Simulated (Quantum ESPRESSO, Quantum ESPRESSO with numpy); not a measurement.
# Strain and the band edges of MgS, part 3 of 3

Aim: how do the band edges of MgS move and split under small strains? The cell was relaxed beforehand at this level; its volume lies 3.6 % under that of the starting entry.

Quantum ESPRESSO 7.5; DFT LDA, scalar-relativistic, plane waves, GBRV ultrasoft pseudopotentials.

So far. Step 2 (Ground state): At this level the gap is 3.35 eV on the k-mesh of the self-consistent run, which can miss the band edges. Step 3 (Curvature at the band edges): The refined gap is 3.349 eV, within a few meV of the value on the ground-state mesh.

### 15. Strained cell: along z, -1 %

bands.in reads:

```
 &control
  verbosity = 'high'
    calculation='bands',
    prefix='x',
    outdir='./tmp',
    pseudo_dir='./pseudo',
 /
 &system
  nbnd = 23
    ibrav=0,
    nat=4,
    ntyp=2,
    ecutwfc=45.0,
    ecutrho=270.0,
    occupations='fixed',
 /
 &electrons
  diago_full_acc = .true.
  diago_thr_init = 1.0d-9
    conv_thr=1.0d-10,
    mixing_beta=0.7,
    electron_maxstep=100,
 /
 ATOMIC_SPECIES
 Mg     24.3050  Mg.upf
 S      32.0600  S.upf
CELL_PARAMETERS angstrom
     3.984064570    0.000000000    0.000000000
    -1.992032285    3.450301127    0.000000000
     0.000000000    0.000000000    6.292727951
ATOMIC_POSITIONS crystal
 Mg     0.666666667   0.333333333   0.495280688
 Mg     0.333333333   0.666666667   0.995280688
 S      0.333333333   0.666666667   0.379718311
 S      0.666666667   0.333333333   0.879718312
K_POINTS crystal
 2
   0.000000000  0.000000000  0.000000000 1
   0.000000000  0.000000000  0.000000000 1
```

The run is started by

```bash
$ OMP_NUM_THREADS=1 mpirun -n 4 pw.x -nk 4 -in bands.in > bands.out
```

Log:

```text
[banner, memory and clock lines left out]
Program PWSCF v.7.5

     Atomic positions and unit cell read from directory:
     ./tmp/x.save/

     Message from routine setup:
     using ibrav=0 with symmetry is DISCOURAGED, use correct ibrav instead

     Message from routine divide_et_impera:
     suboptimal parallelization: some nodes have no k-points

     G-vector sticks info

     bravais-lattice index     =            0
     lattice parameter (alat)  =       7.5288  a.u.
     unit-cell volume          =     583.7393 (a.u.)^3
     number of atoms/cell      =            4
[...]
ethr =  1.00E-09,  avg # of iterations = 46.0

     End of band structure calculation

          k = 0.0000 0.0000 0.0000 (  2941 PWs)   bands (ev):

   -69.7437 -69.7436 -37.1887 -37.1849 -37.1829 -37.1829 -37.1822 -37.1822
    -8.2281  -7.3781  -0.1245   2.6930   2.6930   3.1570   3.1570   3.3648
     6.7218   7.8629  10.6510  10.6510  11.5584  11.7387  11.7387

          k = 0.0000 0.0000 0.0000 (  2941 PWs)   bands (ev):

   -69.7437 -69.7436 -37.1887 -37.1849 -37.1829 -37.1829 -37.1822 -37.1822
    -8.2281  -7.3781  -0.1245   2.6930   2.6930   3.1570   3.1570   3.3648
     6.7218   7.8629  10.6510  10.6510  11.5584  11.7387  11.7387

     XML data file, pseudopotentials, collected wavefunctions
```

Run time: 2.2 s. Hardware: 4 MPI ranks of Arm Neoverse V1, shared host; peak memory 0.21 GiB.

From the highest filled level of the list; bands 1 to 16 are filled. Levels at the listed points:

```csv
k1,k2,k3,band 14 (eV),band 15 (eV),band 16 (eV),band 17 (eV),band 18 (eV),band 19 (eV)
0,0,0,-0.2078,-0.2078,0,3.357,4.498,7.286
0,0,0,-0.2078,-0.2078,0,3.357,4.498,7.286
```

### 16. Deformation potentials

Levels of different cells share no zero. Differences between bands need none; single edges are taken against the potential at the nuclei and a deep semicore band.

This step: DFT LDA, scalar-relativistic, plane waves, GBRV ultrasoft pseudopotentials (Quantum ESPRESSO with numpy post-processing).

This step gave:

| Property | Result |
| --- | --- |
| modulus for uniform scaling (Voigt) | 61.8 GPa |
| conduction volume potential | -2.397 eV, from the deepest semicore band |
| valence volume potential | 2.6 eV, from the deepest semicore band |
| longitudinal constants | 89.7, 89.7, 81.8 GPa, along x, y and z of the run's Cartesian frame, ions relaxed |
| effective acoustic potentials | 2.6, 3.74 eV, electrons and holes, as the scattering model takes them: the volume part, with a shear part where a uniaxial potential or b and d were obtained; below cubic symmetry the r.m.s. over the strain directions that were run, each counted once |
| bulk modulus | 61.5 GPa |
| volume deformation potential of the gap | -4.997 eV, dE_gap/dlnV |
| pressure coefficient of the gap | 74.7 meV/GPa |

Central differences at +-0.01; hydro per unit volume strain; mean over a degenerate set; potential at the nuclei: smooth potential under a Gaussian of 0.2 Å, mean over atoms; neither reference gives absolute potentials. Deformation, by row:

```
strain        band  point  kx (Å⁻¹)  ky (Å⁻¹)  kz (Å⁻¹)  dE/d(strain), from the electrostatic potential at the nuclei (eV)  the same from the deepest semicore band (eV)  lowest branch less the mean (eV)  highest branch less the mean (eV)
 hydro  conduction      Γ         0         0         0                                                             -3.331                                        -2.397                                 -                                  -
 hydro     valence      Γ         0         0         0                                                              1.667                                           2.6                                 -                                  -
    xx  conduction      Γ         0         0         0                                                             -3.109                                        -2.082                                 -                                  -
    xx     valence      Γ         0         0         0                                                              3.859                                         4.885                                 -                                  -
    zz  conduction      Γ         0         0         0                                                             -3.769                                        -3.022                                 -                                  -
    zz     valence      Γ         0         0         0                                                             -2.775                                        -2.028                                 -                                  -
```

One per cent more volume, by uniform scaling, moves the gap of 3.35 eV by -50 meV.

### 17. Results

| Quantity | Value |
| --- | --- |
| modulus for uniform scaling (Voigt) | 61.8 GPa |
| conduction volume potential | -2.397 eV, from the deepest semicore band |
| valence volume potential | 2.6 eV, from the deepest semicore band |
| longitudinal constants | 89.7, 89.7, 81.8 GPa, along x, y and z of the run's Cartesian frame, ions relaxed |
| effective acoustic potentials | 2.6, 3.74 eV, electrons and holes, as the scattering model takes them: the volume part, with a shear part where a uniaxial potential or b and d were obtained; below cubic symmetry the r.m.s. over the strain directions that were run, each counted once |
| bulk modulus | 61.5 GPa |
| volume deformation potential of the gap | -4.997 eV, dE_gap/dlnV |
| pressure coefficient of the gap | 74.7 meV/GPa |

The gap changes by -5.00 eV per unit of uniform volume strain, and by 75 meV per GPa of hydrostatic pressure. Uniform shrinking of the cell opens the gap. Pressure strains the axes unevenly, so the pressure coefficient follows from the strain along each axis and is not the volume potential over the bulk modulus. Differences between bands need no reference. Shifts of a single edge depend on the reference, and neither one used here is absolute. Below cubic symmetry pressure strains the axes unequally, so the pressure coefficient is built from the potentials along the axes and differs from −a/B.

[Launcher and loader lines and one remark on files are left out of these logs.]

[Logs are printed without paths, hosts, clocks, repeated set-up lines and the standing remarks that a program may print on its own settings, such as how far it seeks lower states.]

[Hosts, paths, dates, database ids (printed as entryN), source tags and the programs' standing remarks are cut or masked in the printed files.]
